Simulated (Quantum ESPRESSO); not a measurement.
# InP: band edges against volume

How do the gap and the masses of InP follow its volume? The cell was relaxed beforehand at this level; its volume lies 5.1 % over that of the starting entry.

Program: Quantum ESPRESSO 7.5. Level of theory: DFT PBE, scalar-relativistic, plane waves, PseudoDojo norm-conserving pseudopotentials, table sr-pbe-0.4.1-standard. Results are calculated unless marked as measured.

Report form: the programs' logs are mostly left out.

The database entry behind the starting cell differs from later determinations by our own check (0.1 to 0.3 % short, probably kX units), so it need not match the best structure at ambient conditions.

## Step 1: The starting structure

The structure is cubic, space group F-43m (No. 216). Conventional cell: a = 5.960 Å, b = 5.960 Å, c = 5.960 Å, α = 90.00°, β = 90.00°, γ = 90.00°. In has 4 P at 2.58 Å nearest. Nearest to P lie 4 In at 2.58 Å. Farther neighbours are not listed.

## Step 2: Ground state

The ground state of the cell from which the strained cells are made.

Input file scf.in:

```
&control
   calculation = 'scf'
   prefix = 'x'
   outdir = './tmp'
   pseudo_dir = './pseudo'
   tprnfor = .true.
   tstress = .true.
/
&system
   ibrav = 0
   nat = 2
   ntyp = 2
   ecutwfc = 70.0
   occupations = 'fixed'
   nbnd = 11
/
&electrons
   conv_thr = 1.0d-12
   mixing_beta = 0.7
   electron_maxstep = 100
/
ATOMIC_SPECIES
 In    114.8180  In.upf
 P      30.9738  P.upf
CELL_PARAMETERS angstrom
     0.000000000    2.979904443    2.979904443
     2.979904443    0.000000000    2.979904443
     2.979904443    2.979904443    0.000000000
ATOMIC_POSITIONS crystal
 In     0.000000000   0.000000000   0.000000000
 P      0.750000000   0.750000000   0.750000000
K_POINTS automatic
 6 6 6 0 0 0
```

On the command line:

```sh
$ OMP_NUM_THREADS=1 mpirun -n 4 pw.x -nk 4 -in scf.in > scf.out
```

Wall time 4.5 s (4 MPI ranks of Arm Neoverse V2, shared host); peak memory 0.08 GiB; 18 s of CPU time.

Numbers from this step:

```
free energy                  : -1997.1610 eV
energy per atom              : -998.5805 eV
volume per atom              : 26.46 Å³
pressure                     : 0.02700 GPa
gap on the ground-state mesh : 0.4335 eV
```

At this level the gap is 0.43 eV on the k-mesh of the self-consistent run, which can miss the band edges.

## Step 3: Cell, V/V0 = 1

The unstrained member of the series.

scf.in, as its differences from that of step 2:

```diff
@@ -13,7 +13,8 @@
    ecutwfc = 70.0
-   occupations = 'fixed'
-   nbnd = 11
+   occupations = 'smearing'
+   smearing = 'gaussian'
+   degauss = 0.001
 /
 &electrons
-   conv_thr = 1.0d-12
+   conv_thr = 1.0d-10
    mixing_beta = 0.7
```

Elapsed: 4.7 s, on 4 MPI ranks; peak memory 0.08 GiB; 18 s of CPU time.

The pressure is 0.03 GPa.

The run ends at a pressure of 0.03 GPa.

## Step 4: Band edges, V/V0 = 1

Central differences along 13 directions give the curvature at each extremum. Two step lengths are used, which the caption names.

Input file bands.in:

```
&control
  verbosity = 'high'
   calculation = 'bands'
   prefix = 'x'
   outdir = './tmp'
   pseudo_dir = './pseudo'
/
&system
  nbnd = 17
   ibrav = 0
   nat = 2
   ntyp = 2
   ecutwfc = 70.0
   occupations = 'smearing'
   smearing = 'gaussian'
   degauss = 0.001
/
&electrons
  diago_full_acc = .true.
  diago_thr_init = 1.0d-9
   conv_thr = 1.0d-10
   mixing_beta = 0.7
   electron_maxstep = 100
/
ATOMIC_SPECIES
 In    114.8180  In.upf
 P      30.9738  P.upf
CELL_PARAMETERS angstrom
     0.000000000    2.979904443    2.979904443
     2.979904443    0.000000000    2.979904443
     2.979904443    2.979904443    0.000000000
ATOMIC_POSITIONS crystal
 In     0.000000000   0.000000000   0.000000000
 P      0.750000000   0.750000000   0.750000000
K_POINTS crystal
 159
   0.000000000  0.000000000  0.000000000 1
   0.000000000  0.003794132  0.003794132 1
   0.003794132  0.000000000  0.003794132 1
   0.003794132  0.003794132  0.000000000 1
   0.002682857  0.002682857  0.005365713 1
  -0.002682857  0.002682857  0.000000000 1
   0.002682857  0.005365713  0.002682857 1
  -0.002682857  0.000000000  0.002682857 1
      [... 151 more points cut here ...]
```

On the command line:

```sh
$ OMP_NUM_THREADS=1 mpirun -n 4 pw.x -nk 4 -in bands.in > bands.out
```

Wall time 37 s (4 MPI ranks); peak memory 0.08 GiB.

Principal masses from central differences at 0.008 and 0.03 1/Å; none where several bands meet, where no mass tensor could be fitted or where the gap at the point is too small for a parabola; 0.04 and 0.08 1/Å away from Γ, extrapolated to zero step, since the plane-wave count jumps with k. Band extrema:

```tsv
band	point	k1	k2	k3	valleys in the zone	degeneracy	E - E_VBM (eV)	direct gap there (eV)	m1 (m_e)	m2 (m_e)	m3 (m_e)	DOS mass of one valley (m_e)	conductivity mass (m_e)	non-parabolicity (1/eV)
conduction	Γ	0	0	0	1	1	0.4336	0.4336	0.0357	0.0357	0.0357	0.0357	0.0357	2.3
conduction	L	0	0	-0.5	4	1	1.374	2.274	0.138	0.138	2.13	0.344	0.201	-
valence	Γ	0	0	0	1	3	0	0.4336	-	-	-	-	-	-
```

The gap is 0.434 eV. Spin–orbit coupling, left out, would remix the top valence bands.

## Step 5: Cell, V/V0 = 0.98

The volume is imposed; shape and ions relax where symmetry leaves them free.

The cell differs from the one that the last finished run ended in (a 4.214 → 4.186 Å, b 4.214 → 4.186 Å, c 4.214 → 4.186 Å).

scf.in, as its differences from that of step 3:

```diff
@@ -26,5 +26,5 @@
 CELL_PARAMETERS angstrom
-     0.000000000    2.979904443    2.979904443
-     2.979904443    0.000000000    2.979904443
-     2.979904443    2.979904443    0.000000000
+     0.000000000    2.959904482    2.959904482
+     2.959904482    0.000000000    2.959904482
+     2.959904482    2.959904482    0.000000000
 ATOMIC_POSITIONS crystal
```

On the command line:

```sh
$ OMP_NUM_THREADS=1 mpirun -n 4 pw.x -nk 4 -in scf.in > scf.out
```

Wall time 4.6 s (4 MPI ranks); peak memory 0.17 GiB; 18 s of CPU time.

The pressure is 1.29 GPa.

The run ends at a pressure of 1.29 GPa.

## Step 6: Band edges, V/V0 = 0.98

Input file bands.in:

```
&control
  verbosity = 'high'
   calculation = 'bands'
   prefix = 'x'
   outdir = './tmp'
   pseudo_dir = './pseudo'
/
&system
  nbnd = 17
   ibrav = 0
   nat = 2
   ntyp = 2
   ecutwfc = 70.0
   occupations = 'smearing'
   smearing = 'gaussian'
   degauss = 0.001
/
&electrons
  diago_full_acc = .true.
  diago_thr_init = 1.0d-9
   conv_thr = 1.0d-10
   mixing_beta = 0.7
   electron_maxstep = 100
/
ATOMIC_SPECIES
 In    114.8180  In.upf
 P      30.9738  P.upf
CELL_PARAMETERS angstrom
     0.000000000    2.959904482    2.959904482
     2.959904482    0.000000000    2.959904482
     2.959904482    2.959904482    0.000000000
ATOMIC_POSITIONS crystal
 In     0.000000000   0.000000000   0.000000000
 P      0.750000000   0.750000000   0.750000000
K_POINTS crystal
 106
   0.000000000  0.000000000  0.000000000 1
   0.000000000  0.003768667  0.003768667 1
   0.003768667  0.000000000  0.003768667 1
   0.003768667  0.003768667  0.000000000 1
   0.002664850  0.002664850  0.005329701 1
  -0.002664850  0.002664850  0.000000000 1
   0.002664850  0.005329701  0.002664850 1
  -0.002664850  0.000000000  0.002664850 1
      [... 98 more points cut here ...]
```

On the command line:

```sh
$ OMP_NUM_THREADS=1 mpirun -n 4 pw.x -nk 4 -in bands.in > bands.out
```

Wall time 24 s (4 MPI ranks); peak memory 0.17 GiB.

Principal masses from central differences at 0.008 and 0.03 1/Å; none where several bands meet, where no mass tensor could be fitted or where the gap at the point is too small for a parabola; 0.04 and 0.08 1/Å away from Γ, extrapolated to zero step, since the plane-wave count jumps with k. Band extrema:

```tsv
band	point	k1	k2	k3	valleys in the zone	degeneracy	E - E_VBM (eV)	direct gap there (eV)	m1 (m_e)	m2 (m_e)	m3 (m_e)	DOS mass of one valley (m_e)	conductivity mass (m_e)	non-parabolicity (1/eV)
conduction	Γ	0	0	0	1	1	0.5446	0.5446	0.0438	0.0438	0.0438	0.0438	0.0438	1.8
valence	Γ	0	0	0	1	3	0	0.5446	-	-	-	-	-	-
```

The gap is 0.545 eV, +111 meV against the first member of the series.

## Step 7: Cell, V/V0 = 1.02

The cell differs from the one that the last finished run ended in (a 4.186 → 4.242 Å, b 4.186 → 4.242 Å, c 4.186 → 4.242 Å).

scf.in, as its differences from that of step 5:

```diff
@@ -26,5 +26,5 @@
 CELL_PARAMETERS angstrom
-     0.000000000    2.959904482    2.959904482
-     2.959904482    0.000000000    2.959904482
-     2.959904482    2.959904482    0.000000000
+     0.000000000    2.999639485    2.999639485
+     2.999639485    0.000000000    2.999639485
+     2.999639485    2.999639485    0.000000000
 ATOMIC_POSITIONS crystal
```

On the command line:

```sh
$ OMP_NUM_THREADS=1 mpirun -n 4 pw.x -nk 4 -in scf.in > scf.out
```

Wall time 4.8 s (4 MPI ranks); peak memory 0.17 GiB.

The pressure is -1.10 GPa.

The run ends at a pressure of -1.10 GPa.

## Step 8: Band edges, V/V0 = 1.02

Input file bands.in:

```
&control
  verbosity = 'high'
   calculation = 'bands'
   prefix = 'x'
   outdir = './tmp'
   pseudo_dir = './pseudo'
/
&system
  nbnd = 17
   ibrav = 0
   nat = 2
   ntyp = 2
   ecutwfc = 70.0
   occupations = 'smearing'
   smearing = 'gaussian'
   degauss = 0.001
/
&electrons
  diago_full_acc = .true.
  diago_thr_init = 1.0d-9
   conv_thr = 1.0d-10
   mixing_beta = 0.7
   electron_maxstep = 100
/
ATOMIC_SPECIES
 In    114.8180  In.upf
 P      30.9738  P.upf
CELL_PARAMETERS angstrom
     0.000000000    2.999639485    2.999639485
     2.999639485    0.000000000    2.999639485
     2.999639485    2.999639485    0.000000000
ATOMIC_POSITIONS crystal
 In     0.000000000   0.000000000   0.000000000
 P      0.750000000   0.750000000   0.750000000
K_POINTS crystal
 106
   0.000000000  0.000000000  0.000000000 1
   0.000000000  0.003819260  0.003819260 1
   0.003819260  0.000000000  0.003819260 1
   0.003819260  0.003819260  0.000000000 1
   0.002700624  0.002700624  0.005401249 1
  -0.002700624  0.002700624  0.000000000 1
   0.002700624  0.005401249  0.002700624 1
  -0.002700624  0.000000000  0.002700624 1
      [... 98 more points cut here ...]
```

On the command line:

```sh
$ OMP_NUM_THREADS=1 mpirun -n 4 pw.x -nk 4 -in bands.in > bands.out
```

It took 25 s on 4 MPI ranks; peak memory 0.17 GiB.

Principal masses from central differences at 0.008 and 0.03 1/Å; none where several bands meet, where no mass tensor could be fitted or where the gap at the point is too small for a parabola; 0.04 and 0.08 1/Å away from Γ, extrapolated to zero step, since the plane-wave count jumps with k. Band extrema:

```tsv
band	point	k1	k2	k3	valleys in the zone	degeneracy	E - E_VBM (eV)	direct gap there (eV)	m1 (m_e)	m2 (m_e)	m3 (m_e)	DOS mass of one valley (m_e)	conductivity mass (m_e)	non-parabolicity (1/eV)
conduction	Γ	0	0	0	1	1	0.3249	0.3249	0.0275	0.0275	0.0275	0.0275	0.0275	2.9
valence	Γ	0	0	0	1	3	0	0.3249	-	-	-	-	-	-
```

The gap is 0.325 eV, -109 meV against the first member of the series.

## Step 9: Cell, V/V0 = 0.96

The cell differs from the one that the last finished run ended in (a 4.242 → 4.157 Å, b 4.242 → 4.157 Å, c 4.242 → 4.157 Å).

scf.in, as its differences from that of step 7:

```diff
@@ -26,5 +26,5 @@
 CELL_PARAMETERS angstrom
-     0.000000000    2.999639485    2.999639485
-     2.999639485    0.000000000    2.999639485
-     2.999639485    2.999639485    0.000000000
+     0.000000000    2.939630527    2.939630527
+     2.939630527    0.000000000    2.939630527
+     2.939630527    2.939630527    0.000000000
 ATOMIC_POSITIONS crystal
```

On the command line:

```sh
$ OMP_NUM_THREADS=1 mpirun -n 4 pw.x -nk 4 -in scf.in > scf.out
```

Run time: 4.3 s. Hardware: 4 MPI ranks; peak memory 0.17 GiB; 17 s of CPU time.

The pressure is 2.71 GPa.

The run ends at a pressure of 2.71 GPa.

## Step 10: Band edges, V/V0 = 0.96

Input file bands.in:

```
&control
  verbosity = 'high'
   calculation = 'bands'
   prefix = 'x'
   outdir = './tmp'
   pseudo_dir = './pseudo'
/
&system
  nbnd = 17
   ibrav = 0
   nat = 2
   ntyp = 2
   ecutwfc = 70.0
   occupations = 'smearing'
   smearing = 'gaussian'
   degauss = 0.001
/
&electrons
  diago_full_acc = .true.
  diago_thr_init = 1.0d-9
   conv_thr = 1.0d-10
   mixing_beta = 0.7
   electron_maxstep = 100
/
ATOMIC_SPECIES
 In    114.8180  In.upf
 P      30.9738  P.upf
CELL_PARAMETERS angstrom
     0.000000000    2.939630527    2.939630527
     2.939630527    0.000000000    2.939630527
     2.939630527    2.939630527    0.000000000
ATOMIC_POSITIONS crystal
 In     0.000000000   0.000000000   0.000000000
 P      0.750000000   0.750000000   0.750000000
K_POINTS crystal
 106
   0.000000000  0.000000000  0.000000000 1
   0.000000000  0.003742854  0.003742854 1
   0.003742854  0.000000000  0.003742854 1
   0.003742854  0.003742854  0.000000000 1
   0.002646597  0.002646597  0.005293195 1
  -0.002646597  0.002646597  0.000000000 1
   0.002646597  0.005293195  0.002646597 1
  -0.002646597  0.000000000  0.002646597 1
      [... 98 more points cut here ...]
```

On the command line:

```sh
$ OMP_NUM_THREADS=1 mpirun -n 4 pw.x -nk 4 -in bands.in > bands.out
```

Elapsed: 24 s, on 4 MPI ranks; peak memory 0.17 GiB; 96 s of CPU time.

Principal masses from central differences at 0.008 and 0.03 1/Å; none where several bands meet, where no mass tensor could be fitted or where the gap at the point is too small for a parabola; 0.04 and 0.08 1/Å away from Γ, extrapolated to zero step, since the plane-wave count jumps with k. Band extrema:

```tsv
band	point	k1	k2	k3	valleys in the zone	degeneracy	E - E_VBM (eV)	direct gap there (eV)	m1 (m_e)	m2 (m_e)	m3 (m_e)	DOS mass of one valley (m_e)	conductivity mass (m_e)	non-parabolicity (1/eV)
conduction	Γ	0	0	0	1	1	0.6581	0.6581	0.052	0.052	0.052	0.052	0.052	1.6
valence	Γ	0	0	0	1	3	0	0.6581	-	-	-	-	-	-
```

The gap is 0.658 eV, +225 meV against the first member of the series.

## Step 11: Cell, V/V0 = 1.04

The cell differs from the one that the last finished run ended in (a 4.157 → 4.270 Å, b 4.157 → 4.270 Å, c 4.157 → 4.270 Å).

scf.in, as its differences from that of step 9:

```diff
@@ -26,5 +26,5 @@
 CELL_PARAMETERS angstrom
-     0.000000000    2.939630527    2.939630527
-     2.939630527    0.000000000    2.939630527
-     2.939630527    2.939630527    0.000000000
+     0.000000000    3.019118209    3.019118209
+     3.019118209    0.000000000    3.019118209
+     3.019118209    3.019118209    0.000000000
 ATOMIC_POSITIONS crystal
```

On the command line:

```sh
$ OMP_NUM_THREADS=1 mpirun -n 4 pw.x -nk 4 -in scf.in > scf.out
```

Run time: 4.6 s. Hardware: 4 MPI ranks; peak memory 0.17 GiB; 18 s of CPU time.

The pressure is -2.11 GPa.

The run ends at a pressure of -2.11 GPa.

## Step 12: Band edges, V/V0 = 1.04

Input file bands.in:

```
&control
  verbosity = 'high'
   calculation = 'bands'
   prefix = 'x'
   outdir = './tmp'
   pseudo_dir = './pseudo'
/
&system
  nbnd = 17
   ibrav = 0
   nat = 2
   ntyp = 2
   ecutwfc = 70.0
   occupations = 'smearing'
   smearing = 'gaussian'
   degauss = 0.001
/
&electrons
  diago_full_acc = .true.
  diago_thr_init = 1.0d-9
   conv_thr = 1.0d-10
   mixing_beta = 0.7
   electron_maxstep = 100
/
ATOMIC_SPECIES
 In    114.8180  In.upf
 P      30.9738  P.upf
CELL_PARAMETERS angstrom
     0.000000000    3.019118209    3.019118209
     3.019118209    0.000000000    3.019118209
     3.019118209    3.019118209    0.000000000
ATOMIC_POSITIONS crystal
 In     0.000000000   0.000000000   0.000000000
 P      0.750000000   0.750000000   0.750000000
K_POINTS crystal
 106
   0.000000000  0.000000000  0.000000000 1
   0.000000000  0.003844061  0.003844061 1
   0.003844061  0.000000000  0.003844061 1
   0.003844061  0.003844061  0.000000000 1
   0.002718161  0.002718161  0.005436323 1
  -0.002718161  0.002718161  0.000000000 1
   0.002718161  0.005436323  0.002718161 1
  -0.002718161  0.000000000  0.002718161 1
      [... 98 more points cut here ...]
```

On the command line:

```sh
$ OMP_NUM_THREADS=1 mpirun -n 4 pw.x -nk 4 -in bands.in > bands.out
```

The job ended after 25 s (4 MPI ranks; peak memory 0.17 GiB; 100 s of CPU time).

Principal masses from central differences at 0.008 and 0.03 1/Å; none where several bands meet, where no mass tensor could be fitted or where the gap at the point is too small for a parabola; 0.04 and 0.08 1/Å away from Γ, extrapolated to zero step, since the plane-wave count jumps with k. Band extrema:

```tsv
band	point	k1	k2	k3	valleys in the zone	degeneracy	E - E_VBM (eV)	direct gap there (eV)	m1 (m_e)	m2 (m_e)	m3 (m_e)	DOS mass of one valley (m_e)	conductivity mass (m_e)	non-parabolicity (1/eV)
conduction	Γ	0	0	0	1	1	0.2186	0.2186	0.0194	0.0194	0.0194	0.0194	0.0194	4.1
valence	Γ	0	0	0	1	3	0	0.2186	-	-	-	-	-	-
```

The gap is 0.219 eV, -215 meV against the first member of the series.

## Step 13: Cell, V/V0 = 0.94

The cell differs from the one that the last finished run ended in (a 4.270 → 4.128 Å, b 4.270 → 4.128 Å, c 4.270 → 4.128 Å).

scf.in, as its differences from that of step 11:

```diff
@@ -26,5 +26,5 @@
 CELL_PARAMETERS angstrom
-     0.000000000    3.019118209    3.019118209
-     3.019118209    0.000000000    3.019118209
-     3.019118209    3.019118209    0.000000000
+     0.000000000    2.919072998    2.919072998
+     2.919072998    0.000000000    2.919072998
+     2.919072998    2.919072998    0.000000000
 ATOMIC_POSITIONS crystal
```

On the command line:

```sh
$ OMP_NUM_THREADS=1 mpirun -n 4 pw.x -nk 4 -in scf.in > scf.out
```

Elapsed: 4.2 s, on 4 MPI ranks; peak memory 0.17 GiB.

The pressure is 4.30 GPa.

The run ends at a pressure of 4.30 GPa.

## Step 14: Band edges, V/V0 = 0.94

Input file bands.in:

```
&control
  verbosity = 'high'
   calculation = 'bands'
   prefix = 'x'
   outdir = './tmp'
   pseudo_dir = './pseudo'
/
&system
  nbnd = 17
   ibrav = 0
   nat = 2
   ntyp = 2
   ecutwfc = 70.0
   occupations = 'smearing'
   smearing = 'gaussian'
   degauss = 0.001
/
&electrons
  diago_full_acc = .true.
  diago_thr_init = 1.0d-9
   conv_thr = 1.0d-10
   mixing_beta = 0.7
   electron_maxstep = 100
/
ATOMIC_SPECIES
 In    114.8180  In.upf
 P      30.9738  P.upf
CELL_PARAMETERS angstrom
     0.000000000    2.919072998    2.919072998
     2.919072998    0.000000000    2.919072998
     2.919072998    2.919072998    0.000000000
ATOMIC_POSITIONS crystal
 In     0.000000000   0.000000000   0.000000000
 P      0.750000000   0.750000000   0.750000000
K_POINTS crystal
 106
   0.000000000  0.000000000  0.000000000 1
   0.000000000  0.003716679  0.003716679 1
   0.003716679  0.000000000  0.003716679 1
   0.003716679  0.003716679  0.000000000 1
   0.002628089  0.002628089  0.005256178 1
  -0.002628089  0.002628089  0.000000000 1
   0.002628089  0.005256178  0.002628089 1
  -0.002628089  0.000000000  0.002628089 1
      [... 98 more points cut here ...]
```

On the command line:

```sh
$ OMP_NUM_THREADS=1 mpirun -n 4 pw.x -nk 4 -in bands.in > bands.out
```

Run time: 24 s. Hardware: 4 MPI ranks; peak memory 0.17 GiB.

Principal masses from central differences at 0.008 and 0.03 1/Å; none where several bands meet, where no mass tensor could be fitted or where the gap at the point is too small for a parabola; 0.04 and 0.08 1/Å away from Γ, extrapolated to zero step, since the plane-wave count jumps with k. Band extrema:

```tsv
band	point	k1	k2	k3	valleys in the zone	degeneracy	E - E_VBM (eV)	direct gap there (eV)	m1 (m_e)	m2 (m_e)	m3 (m_e)	DOS mass of one valley (m_e)	conductivity mass (m_e)	non-parabolicity (1/eV)
conduction	Γ	0	0	0	1	1	0.7737	0.7737	0.06	0.06	0.06	0.06	0.06	1.4
valence	Γ	0	0	0	1	3	0	0.7737	-	-	-	-	-	-
```

The gap is 0.774 eV, +340 meV against the first member of the series.

## Step 15: Cell, V/V0 = 1.06

The cell differs from the one that the last finished run ended in (a 4.128 → 4.297 Å, b 4.128 → 4.297 Å, c 4.128 → 4.297 Å).

scf.in, as its differences from that of step 13:

```diff
@@ -26,5 +26,5 @@
 CELL_PARAMETERS angstrom
-     0.000000000    2.919072998    2.919072998
-     2.919072998    0.000000000    2.919072998
-     2.919072998    2.919072998    0.000000000
+     0.000000000    3.038348780    3.038348780
+     3.038348780    0.000000000    3.038348780
+     3.038348780    3.038348780    0.000000000
 ATOMIC_POSITIONS crystal
```

On the command line:

```sh
$ OMP_NUM_THREADS=1 mpirun -n 4 pw.x -nk 4 -in scf.in > scf.out
```

The job ended after 4.7 s (4 MPI ranks; peak memory 0.17 GiB; 18 s of CPU time).

The pressure is -3.01 GPa.

The run ends at a pressure of -3.01 GPa.

[end of part 1 of 2]

[Launcher and loader lines and one remark on files are left out of these logs.]

[Logs are printed without paths, hosts, clocks, repeated set-up lines and the standing remarks that a program may print on its own settings, such as how far it seeks lower states.]

[Hosts, paths, dates, database ids (printed as entryN), source tags and the programs' standing remarks are cut or masked in the printed files.]
